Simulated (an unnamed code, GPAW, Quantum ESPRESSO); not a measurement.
**Simulated XPS, UPS and emission spectra of BaS**

Aim: the valence spectrum of BaS from He I to hard X-rays, and which orbitals make each feature.

From the literature, measured:
- Band energy, S L2,3 X-ray emission energy of the feature assigned to Ba 5p-derived bands, absolute emission energy (not referenced to the valence band maximum): 147.1 eV (soft X-ray emission spectroscopy; commercial 99.7% powder pressed on carbon tape, handled without air exposure; Additional feature in core-level emission, assigned to Ba 5p by aligning calculated and experimental energy scales; absolute energy includes S 2p core level, spin-orbit component not stated). “Satellite-Dominated Sulfur L2,3 X-ray Emission of Alkaline Earth Metal Sulfides”, 2023, pmc:9909793.

Calculated with the unnamed code, Quantum ESPRESSO 7.5 and GPAW 26.7.0; DFT, PBEsol, plane-wave PAW, default files, scalar-relativistic, in the first sound run; inputs show where later runs differ.

Report form: the programs' logs are mostly left out.

**1. Starting point**

It takes space group Fm-3m (No. 225, cubic). The conventional cell has a = 6.388 Å, b = 6.388 Å, c = 6.388 Å, α = 90.00°, β = 90.00°, γ = 90.00°. Ba has 6 S at 3.19 Å nearest. Nearest to S lie 6 Ba at 3.19 Å. Farther neighbours and most contacts between anions are not listed.

Structure file:

```cif
data_structure
_symmetry_space_group_name_H-M 'Fm-3m'
_symmetry_Int_Tables_number 225
_cell_length_a 6.3875
_cell_length_b 6.3875
_cell_length_c 6.3875
_cell_angle_alpha 90.000
_cell_angle_beta 90.000
_cell_angle_gamma 90.000
_cell_volume 260.61
loop_
_atom_site_label
_atom_site_type_symbol
_atom_site_symmetry_multiplicity
_atom_site_Wyckoff_symbol
_atom_site_fract_x
_atom_site_fract_y
_atom_site_fract_z
_atom_site_occupancy
Ba1 Ba 4 a 0.00000 0.00000 0.00000 1
S1 S 4 b 0.50000 0.00000 0.00000 1
```

**2. Self-consistent run, DOS and bands**

The base run gives the projected DOS, from which the spectra are built. The DOS is taken on a denser mesh than the density.

File input.yaml:

```yaml
crystal:
  lattice:
    - [0.0, 3.19375, 3.19375]
    - [3.19375, 0.0, 3.19375]
    - [3.19375, 3.19375, 0.0]
  atoms:
    - { symbol: Ba, position: [0.0, 0.0, 0.0] }
    - { symbol: S, position: [0.5, 0.5, 0.5] }
kpoints:
  mp_grid: { grid: [8, 8, 8] }
  band_path:
    path:
      - [[0.0, 0.0, 0.0], [0.5, 0.0, 0.5], [0.625, 0.25, 0.625]]
      - [[0.375, 0.375, 0.75], [0.0, 0.0, 0.0], [0.5, 0.5, 0.5], [0.5, 0.25, 0.75], [0.5, 0.0, 0.5]]
    npoints: 15
scf:
  occupations: { method: fermi_dirac, width: 0.02 }
  n_extra_bands: 8
hamiltonian:
  xc: pbesol
  pseudopotentials: { kind: paw }
output:
  forces: true
  stress: true
  dos:
    projected: true
    de: 0.05
    e_range: [-30, 12]
    nscf_kmesh: { grid: [14, 14, 14] }
  fatbands: true
```

On the command line:

```console
> dft run input.yaml --threads 4 --pin off --max-ram 8192MiB --backend cpu --events-out ev --progress --plain --runs-dir out
```

It took 2.1 s on 4 threads of Intel Xeon at 2.60GHz (Ice Lake), shared host; peak memory 0.42 GiB.

Numbers from this step:

- free energy: -6751.7919 eV
- Fermi energy: 6.718 eV
- symmetry operations: 48
- pressure: -1.151 GPa
- gap on the k-mesh: 2.081 eV
- zero of energy: valence-band maximum
- share of occupied states in no projected shell: 0.0185 of the occupied states in the window
- gap on the path: 2.081 eV
- least direct gap on the path: 2.189 eV
- valence top on path: 0 eV

The electronic bands at the labelled points (eV, zero at the valence-band maximum; v1 is the highest filled band, c1 the lowest empty one):

| point | v4 | v3 | v2 | v1 | c1 | c2 | c3 | c4 |
| --- | --- | --- | --- | --- | --- | --- | --- | --- |
| Γ | -10.28 | 0.00 | 0.00 | 0.00 | 3.50 | 3.88 | 3.88 | 3.88 |
| 0.53 of the way | -9.66 | -1.25 | -0.15 | -0.15 | 2.68 | 4.73 | 5.38 | 5.89 |
| X | -10.19 | -0.46 | -0.11 | -0.11 | 2.08 | 5.99 | 6.02 | 7.60 |
| 0.47 of the way | -10.02 | -0.47 | -0.35 | -0.23 | 2.37 | 6.30 | 6.30 | 6.81 |
| U | -9.66 | -0.91 | -0.56 | -0.48 | 3.23 | 5.83 | 6.61 | 6.70 |
| jump to K | -9.66 | -0.91 | -0.56 | -0.48 | 3.23 | 5.83 | 6.61 | 6.70 |
| 0.47 of the way | -9.34 | -1.45 | -0.88 | -0.33 | 4.05 | 4.79 | 5.04 | 6.07 |
| Γ | -10.28 | 0.00 | 0.00 | 0.00 | 3.50 | 3.88 | 3.88 | 3.88 |
| 0.53 of the way | -9.41 | -1.23 | -0.64 | -0.64 | 4.07 | 4.84 | 4.84 | 5.48 |
| L | -9.00 | -1.91 | -1.03 | -1.03 | 5.39 | 5.56 | 6.37 | 6.37 |
| 0.53 of the way | -9.34 | -1.41 | -0.78 | -0.70 | 4.53 | 4.73 | 6.71 | 6.80 |
| W | -9.62 | -1.08 | -0.44 | -0.44 | 4.20 | 4.20 | 6.32 | 6.85 |
| 0.53 of the way | -9.90 | -0.58 | -0.47 | -0.26 | 2.64 | 6.11 | 6.17 | 6.86 |
| X | -10.19 | -0.46 | -0.11 | -0.11 | 2.08 | 5.99 | 6.02 | 7.60 |

Of the projections kept (Ba s, Ba p, S s, S p, not projected), the largest for each band there; the rest of the weight can lie on other orbitals:

| point | v4 | v3 | v2 | v1 | c1 | c2 | c3 | c4 |
| --- | --- | --- | --- | --- | --- | --- | --- | --- |
| Γ | S s 0.71 | S p 0.97 | S p 0.97 | S p 0.97 | Ba s 0.70 | not projected 1.00 | not projected 1.00 | not projected 1.00 |
| X | S s 0.93 | S p 0.91 | S p 0.95 | S p 0.95 | not projected 1.00 | not projected 1.00 | Ba s 0.57 | not projected 1.00 |
| U | S s 0.75 | S p 0.84 | S p 0.93 | S p 0.90 | not projected 0.94 | not projected 0.97 | not projected 0.99 | not projected 1.00 |
| K | S s 0.75 | S p 0.84 | S p 0.93 | S p 0.90 | not projected 0.94 | not projected 0.97 | not projected 0.99 | not projected 1.00 |
| Γ | S s 0.71 | S p 0.97 | S p 0.97 | S p 0.97 | Ba s 0.70 | not projected 1.00 | not projected 1.00 | not projected 1.00 |
| L | S s 0.69 | S p 0.69 | S p 0.93 | S p 0.93 | not projected 1.00 | not projected 0.63 | not projected 0.98 | not projected 0.98 |

The DOS has structure finer than the step of the table below, so its rows give means over 2 eV, whole bins alone (the curve runs from -27.4 to 8.12 eV). Peaks (eV: height): total -25.9: 20, -11.1: 14.8, -0.5: 7.28, 6.3: 4.38; Ba 5p -11.8: 2.93, -11.1: 14.4; S 3p -0.5: 6.63; S 3s -11.9: 1.05, -9.4: 2.32; Ba 6s -25.9: 0.257, -1.5: 0.428, 5.6: 0.604, 7.7: 0.240.

The DOS by E, zero at the valence-band maximum; means over each step; values in states/eV/cell:

```csv
E (eV),total,Ba 5p,S 3p,S 3s,Ba 6s,Ba 6p,Ba 5s
-26,1.000,1.9e-5,0.0110,7.3e-4,0.0129,0,0.975
-24,0,0,0,0,0,0,0
-22,0,0,0,0,0,0,0
-20,0,0,0,0,0,0,0
-18,0,0,0,0,0,0,0
-16,0,0,0,0,0,0,0
-14,0,0,0,0,0,0,0
-12,2.57,2.24,0.0508,0.232,0.0513,0,0
-10,1.42,0.560,0.00872,0.685,0.0364,0.127,0
-8,0.00481,0,7.3e-6,0.00328,3.6e-5,0.00147,0
-6,0,0,0,0,0,0,0
-4,0,0,0,0,0,0,0
-2,0.835,0,0.667,0.00616,0.120,0.0105,0
0,2.17,0,1.98,0.00245,0.0202,0.0515,0
2,0.166,0,0.00308,4.7e-6,1.2e-4,4.7e-5,0
4,1.26,0,0.0372,0.0224,0.0922,0.00197,0
6,2.93,0,0.105,0.0356,0.327,0.00587,0
```

This run's widths, added to any smearing of the DOS itself: Gaussian 0.1 eV, Lorentzian 0.05 eV plus 0.03 an eV of depth. Table of intensity by binding energy, zero at the valence-band maximum; values in % of the maximum within 13 eV:

| binding energy (eV) | 21.2 eV | 100 eV | 1486.7 eV | 8047.8 eV |
| --- | --- | --- | --- | --- |
| -1 | 0.382 | 0.411 | 0.118 | 0.0714 |
| 0 | 8.26 | 8.30 | 1.29 | 0.211 |
| 1 | 53.0 | 53.4 | 8.20 | 1.44 |
| 2 | 1.92 | 2.00 | 0.435 | 0.215 |
| 3 | 0.267 | 0.332 | 0.175 | 0.141 |
| 4 | 0.116 | 0.200 | 0.191 | 0.172 |
| 5 | 0.0653 | 0.183 | 0.246 | 0.228 |
| 6 | 0.0420 | 0.224 | 0.352 | 0.326 |
| 7 | 0.0293 | 0.359 | 0.573 | 0.521 |
| 8 | 0.0216 | 0.865 | 1.21 | 1.05 |
| 9 | - | 9.76 | 8.79 | 6.61 |
| 10 | - | 10.2 | 12.8 | 10.7 |
| 11 | - | 15.6 | 88.9 | 88.9 |
| 12 | - | 11.6 | 30.1 | 28.5 |
| 13 | - | 0.914 | 2.70 | 2.62 |
| 14 | - | 0.352 | 1.02 | 1.01 |
| 15 | - | 0.204 | 0.563 | 0.576 |
| 16 | - | 0.144 | 0.376 | 0.404 |
| 17 | - | 0.116 | 0.287 | 0.328 |
| 18 | - | 0.105 | 0.245 | 0.303 |
| 19 | - | 0.105 | 0.233 | 0.313 |
| 20 | - | 0.117 | 0.248 | 0.361 |
| 21 | - | 0.146 | 0.298 | 0.465 |
| 22 | - | 0.208 | 0.412 | 0.679 |
| 23 | - | 0.351 | 0.681 | 1.17 |
| 24 | - | 0.777 | 1.49 | 2.62 |
| 25 | - | 3.06 | 5.86 | 10.4 |
| 26 | - | 14.2 | 27.2 | 48.3 |
| 27 | - | 1.89 | 3.62 | 6.41 |

Maxima picked by a test of local sharpness, so broad peaks and shoulders can be missing; peaks within 0.45 eV of a curve's cut are left out. Valence peaks, by row:

```
photon energy (eV)  binding energy (eV)  height (% of the maximum within 13 eV)  main shell  its share (%)
              21.2                1.253                                   37.59        S 3p          99.63
              21.2               0.5028                                     100        S 3p          99.73
               100                25.85                                   15.87       Ba 5s          97.73
               100                11.75                                   15.94        S 3s          62.71
               100                 11.1                                   17.88       Ba 5p          75.02
               100                9.453                                   29.98        S 3s          95.36
               100                1.253                                   38.33        S 3p          97.77
               100               0.5028                                     100        S 3p          99.78
              1487                25.85                                   30.32       Ba 5s          99.57
              1487                 11.1                                     100       Ba 5p          97.97
              1487                9.503                                   28.76        S 3s           69.8
              1487                1.303                                   6.443        S 3p          83.73
              1487               0.5028                                   14.82        S 3p          97.44
              8048                25.85                                   53.91       Ba 5s          99.79
              8048                 11.1                                     100       Ba 5p          98.74
              8048                9.503                                   22.23        S 3s          60.22
```

The intensity has structure finer than the step of the table below, so its rows give means over 1 eV, whole bins alone (the curve runs from -27.4 to 1.42 eV). Peaks (eV: height): S K-beta -0.7: 99.8; S L2,3 -11.8: 34.5, -9.5: 99.8.

Shapes are the site's partial DOS without matrix elements, which overweights lines from ligand s bands. Intensity against emission energy less the core level's binding energy, zero at the valence-band maximum; means over each step; values in % of the unpolarised maximum:

```
emission energy less the core level's binding energy (eV)  S K-beta  S L2,3
                                                      -26     0.309  0.0964
                                                      -25     0.185  0.0640
                                                      -24    0.0814  0.0511
                                                      -23    0.0594  0.0558
                                                      -22    0.0548  0.0647
                                                      -21    0.0559  0.0770
                                                      -20    0.0599  0.0938
                                                      -19    0.0661   0.117
                                                      -18    0.0747   0.151
                                                      -17    0.0866   0.204
                                                      -16     0.104   0.291
                                                      -15     0.130   0.459
                                                      -14     0.182   0.870
                                                      -13     0.334    3.08
                                                      -12      1.10    24.6
                                                      -11      1.79    12.8
                                                      -10     0.725    49.6
                                                       -9     0.484    52.0
                                                       -8     0.415    3.96
                                                       -7     0.500    1.19
                                                       -6     0.685   0.603
                                                       -5      1.04   0.369
                                                       -4      1.85   0.252
                                                       -3      4.36   0.189
                                                       -2      21.8   0.459
                                                       -1      80.4    1.05
                                                        0      51.0   0.218
```

Sums over each group's atoms; left-over states aren't shared out by site. Site centres, by row:

```csv
group,element,shell,occupied states,centre of occupied part (eV),centre up to the window's top (eV)
Ba1,Ba,5s,1.951,-25.86,-25.86
Ba1,Ba,6s,0.4815,-6.094,2.068
Ba1,Ba,5p,5.596,-11.19,-11.19
Ba1,Ba,6p,0.3811,-6.475,-5.946
S2,S,3s,1.858,-9.997,-9.057
S2,S,3p,5.435,-1.093,-0.684
```

Window up to 8.1 eV. Shell moments, by row:

```csv
element,shell,occupied states an atom,centre of occupied part (eV),rms width of occupied part (eV),centre up to the window's top (eV),rms width up to the window's top (eV)
Ba,5s,1.951,-25.86,0.01737,-25.86,0.01737
Ba,6s,0.4815,-6.094,6.544,2.068,6.755
Ba,5p,5.596,-11.19,0.4764,-11.19,0.4764
Ba,6p,0.3811,-6.475,4.049,-5.946,4.672
S,3s,1.858,-9.997,1.394,-9.057,3.924
S,3p,5.435,-1.093,2.224,-0.684,2.715
```

Recipe: projected DOS times atomic cross section and asymmetry factor (linear light, 10° from the polarisation), occupied states only, Fermi edge at 77 K, a Lorentzian width of 0.05 eV growing by 0.03 eV per eV of binding energy, and a resolution of 0.1 eV. Curves are cut 10 eV under the photon energy, above any shell that the free atom's threshold puts out of reach, or at the lower edge of the window: 8.4 eV at 21.2 eV, 27.4 eV at 100 eV, 27.4 eV at 1486.7 eV and 27.4 eV at 8047.8 eV. Matrix elements of the solid and inelastic losses aren't modelled, nor non-dipole terms, which matter above 3 keV.

Share of each shell in the spectrum's area (%), by photon energy:

```csv
shell,21.2 eV,100 eV,1486.7 eV,8047.8 eV
Ba 5s,0.0,11.7,21.3,36.0
Ba 5p,0.0,8.1,55.5,53.1
S 3s,0.0,21.8,14.6,9.2
S 3p,99.7,58.0,7.9,0.7
```

Cross sections used, in Mb an electron:

```
shell  21.2 eV  100 eV  1486.7 eV  8047.8 eV
Ba 5s        -   0.064     0.0014     5.8e-5
Ba 5p        -   0.047     0.0014     3.4e-5
 S 3s        -    0.12     9.8e-4     1.5e-5
 S 3p      1.1    0.13     2.5e-4     8.4e-7
```

At this level the gap is 2.08 eV on the path.

**3. With spin–orbit coupling**

This step: DFT, PBEsol, plane-wave PAW, default files, with spin-orbit coupling (unnamed code).

Spin–orbit coupling splits and shifts levels of heavy atoms, so the bands are solved again with spinors.

input.yaml, as its differences from that of step 2:

```diff
@@ -17,6 +17,6 @@
   occupations: { method: fermi_dirac, width: 0.02 }
-  n_extra_bands: 8
+  n_extra_bands: 16
 hamiltonian:
   xc: pbesol
-  pseudopotentials: { kind: paw }
+  pseudopotentials: { kind: paw_fr }
 output:
@@ -29,2 +29,6 @@
     nscf_kmesh: { grid: [14, 14, 14] }
+    method: { smearing: { sigma: 0.08, scheme: gaussian } }
   fatbands: true
+magnetization:
+  noncollinear: true
+  spin_orbit: true
```

The job ended after 16 s (4 threads; peak memory 0.61 GiB).

Numbers from this step:

```
free energy                  : -6756.4657 eV
Fermi energy                 : 6.737 eV
pressure                     : -1.162 GPa
gap on the k-mesh            : 2.036 eV
gap on the path              : 2.036 eV
least direct gap on the path : 2.106 eV
```

Electronic bands along the path, in eV, zero at the valence-band maximum; v1 is the highest filled band, c1 the lowest empty one:

| point | v4 | v3 | v2 | v1 | c1 | c2 | c3 | c4 |
| --- | --- | --- | --- | --- | --- | --- | --- | --- |
| Γ | 0.00 | 0.00 | 0.00 | 0.00 | 3.45 | 3.45 | 3.81 | 3.81 |
| 0.53 of the way | -0.26 | -0.26 | -0.13 | -0.13 | 2.64 | 2.64 | 4.69 | 4.69 |
| X | -0.21 | -0.21 | -0.07 | -0.07 | 2.04 | 2.04 | 5.95 | 5.95 |
| 0.47 of the way | -0.39 | -0.39 | -0.24 | -0.24 | 2.32 | 2.32 | 6.25 | 6.25 |
| U | -0.61 | -0.61 | -0.51 | -0.51 | 3.19 | 3.19 | 5.79 | 5.79 |
| jump to K | -0.61 | -0.61 | -0.51 | -0.51 | 3.19 | 3.19 | 5.79 | 5.79 |
| 0.47 of the way | -0.93 | -0.93 | -0.37 | -0.37 | 4.00 | 4.00 | 4.75 | 4.75 |
| Γ | 0.00 | 0.00 | 0.00 | 0.00 | 3.45 | 3.45 | 3.81 | 3.81 |
| 0.53 of the way | -0.71 | -0.71 | -0.66 | -0.66 | 4.02 | 4.02 | 4.78 | 4.78 |
| L | -1.09 | -1.09 | -1.06 | -1.06 | 5.33 | 5.33 | 5.52 | 5.52 |
| 0.53 of the way | -0.84 | -0.84 | -0.74 | -0.74 | 4.48 | 4.48 | 4.68 | 4.68 |
| W | -0.56 | -0.56 | -0.41 | -0.41 | 4.14 | 4.14 | 4.17 | 4.17 |
| 0.53 of the way | -0.51 | -0.51 | -0.27 | -0.27 | 2.60 | 2.60 | 6.07 | 6.07 |
| X | -0.21 | -0.21 | -0.07 | -0.07 | 2.04 | 2.04 | 5.95 | 5.95 |

Of the projections kept (Ba s, Ba p, S s, S p, not projected), the largest for each band there; the rest of the weight can lie on other orbitals:

| point | v4 | v3 | v2 | v1 | c1 | c2 | c3 | c4 |
| --- | --- | --- | --- | --- | --- | --- | --- | --- |
| Γ | S p 0.96 | S p 0.96 | S p 0.96 | S p 0.96 | Ba s 0.70 | Ba s 0.70 | not projected 1.00 | not projected 1.00 |
| X | S p 0.94 | S p 0.94 | S p 0.94 | S p 0.94 | not projected 1.00 | not projected 1.00 | not projected 1.00 | not projected 1.00 |
| U | S p 0.93 | S p 0.93 | S p 0.90 | S p 0.90 | not projected 0.94 | not projected 0.94 | not projected 0.97 | not projected 0.97 |
| K | S p 0.93 | S p 0.93 | S p 0.90 | S p 0.90 | not projected 0.94 | not projected 0.94 | not projected 0.97 | not projected 0.97 |
| Γ | S p 0.96 | S p 0.96 | S p 0.96 | S p 0.96 | Ba s 0.70 | Ba s 0.70 | not projected 1.00 | not projected 1.00 |
| L | S p 0.93 | S p 0.93 | S p 0.92 | S p 0.92 | not projected 1.00 | not projected 1.00 | not projected 0.63 | not projected 0.63 |

The DOS has structure finer than the step of the table below, so its rows give means over 1 eV, whole bins alone (the curve runs from -27.6 to 8.09 eV). Peaks (eV: height): total -25.9: 11.0, -12.7: 9.61, -11.2: 6.62, -10.5: 6.47; Ba 5p -12.7: 8.82, -11.2: 4.50, -10.5: 6.30, -9.3: 1.24; S 3p -0.5: 5.40; S 3s -12.7: 0.487, -11.2: 1.79, -9.3: 1.92; Ba 6s -11.1: 0.252, -1.4: 0.406, 5.7: 0.635, 7.8: 0.316.

* holds the states left over by the projection beside any projected weight of its own. Table of DOS by E, zero at the valence-band maximum; means over each step; 7 of 8 lines; values in states/eV/cell:

| E (eV) | total | Ba 5p | S 3p | S 3s | Ba 6s | Ba 5d* | Ba 6p |
| --- | --- | --- | --- | --- | --- | --- | --- |
| -27 | 0 | 0 | 0 | 0 | 0 | 0 | 0 |
| -26 | 2.00 | 3.9e-5 | 0.0220 | 0.00146 | 0.0258 | 0 | 0 |
| -25 | 0 | 0 | 0 | 0 | 0 | 0 | 0 |
| -24 | 0 | 0 | 0 | 0 | 0 | 0 | 0 |
| -23 | 0 | 0 | 0 | 0 | 0 | 0 | 0 |
| -22 | 0 | 0 | 0 | 0 | 0 | 0 | 0 |
| -21 | 0 | 0 | 0 | 0 | 0 | 0 | 0 |
| -20 | 0 | 0 | 0 | 0 | 0 | 0 | 0 |
| -19 | 0 | 0 | 0 | 0 | 0 | 0 | 0 |
| -18 | 0 | 0 | 0 | 0 | 0 | 0 | 0 |
| -17 | 0 | 0 | 0 | 0 | 0 | 0 | 0 |
| -16 | 0 | 0 | 0 | 0 | 0 | 0 | 0 |
| -15 | 0 | 0 | 0 | 0 | 0 | 0 | 0 |
| -14 | 0 | 0 | 0 | 0 | 0 | 0 | 0 |
| -13 | 1.93 | 1.77 | 0.0272 | 0.101 | 0.0303 | 0 | 0 |
| -12 | 0.0672 | 0.0633 | 6.3e-4 | 0.00183 | 0.00139 | 0 | 0 |
| -11 | 3.16 | 2.46 | 0.0649 | 0.541 | 0.0878 | 0.00423 | 0 |
| -10 | 1.54 | 1.06 | 0.0204 | 0.428 | 0.0283 | 0.00347 | 0 |
| -9 | 1.30 | 0.489 | 0.00782 | 0.767 | 0.0277 | 0.00399 | 0 |
| -8 | 0 | 0 | 0 | 0 | 0 | 0 | 0 |
| -7 | 0 | 0 | 0 | 0 | 0 | 0 | 0 |
| -6 | 0 | 0 | 0 | 0 | 0 | 0 | 0 |
| -5 | 0 | 0 | 0 | 0 | 0 | 0 | 0 |
| -4 | 0 | 0 | 0 | 0 | 0 | 0 | 0 |
| -3 | 0 | 0 | 0 | 0 | 0 | 0 | 0 |
| -2 | 0.531 | 0 | 0.399 | 0.00387 | 0.105 | 0.0175 | 0.00474 |
| -1 | 4.04 | 0 | 3.57 | 0.0123 | 0.170 | 0.203 | 0.0785 |
| 0 | 1.43 | 0 | 1.32 | 0.00105 | 0.00459 | 0.0634 | 0.0427 |
| 1 | 0 | 0 | 0 | 0 | 0 | 0 | 0 |
| 2 | 0.114 | 0 | 0.00143 | 0 | 1.3e-5 | 0.112 | 2.6e-5 |
| 3 | 0.658 | 0 | 0.0151 | 3.3e-4 | 0.00221 | 0.640 | 2.0e-4 |
| 4 | 1.37 | 0 | 0.0382 | 0.0241 | 0.0867 | 1.22 | 0.00158 |
| 5 | 2.07 | 0 | 0.0949 | 0.0542 | 0.350 | 1.57 | 0.00719 |
| 6 | 3.14 | 0 | 0.111 | 0.0330 | 0.339 | 2.65 | 0.00553 |
| 7 | 2.49 | 0 | 0.0478 | 0.00646 | 0.120 | 2.31 | 0.00217 |

The two runs compared:

```csv
quantity,this run,base run,difference
gap on the path (eV),2.0357,2.0812,-0.0455
least direct gap on the path (eV),2.1064,2.1895,-0.0831
gap on the k-mesh (eV),2.0357,2.0812,-0.0455
```

One result that differs is the least direct gap on the path, 2.11 eV against 2.19 eV.

(Part 1 of 2 ends here.)

[Logs are printed without paths, hosts, clocks, repeated set-up lines and the standing remarks that a program may print on its own settings, such as how far it seeks lower states.]

[Hosts, paths, dates, database ids (printed as entryN), source tags and the programs' standing remarks are cut or masked in the printed files.]

[Maps of the electrostatic potential energy from the unnamed code leave out the sawtooth potential of an applied field or a dipole correction, so their vacuum need not be flat; work functions include it.]

[Peak lists hold at most the 14 tallest peaks of each spectrum; further lines can be left out.]
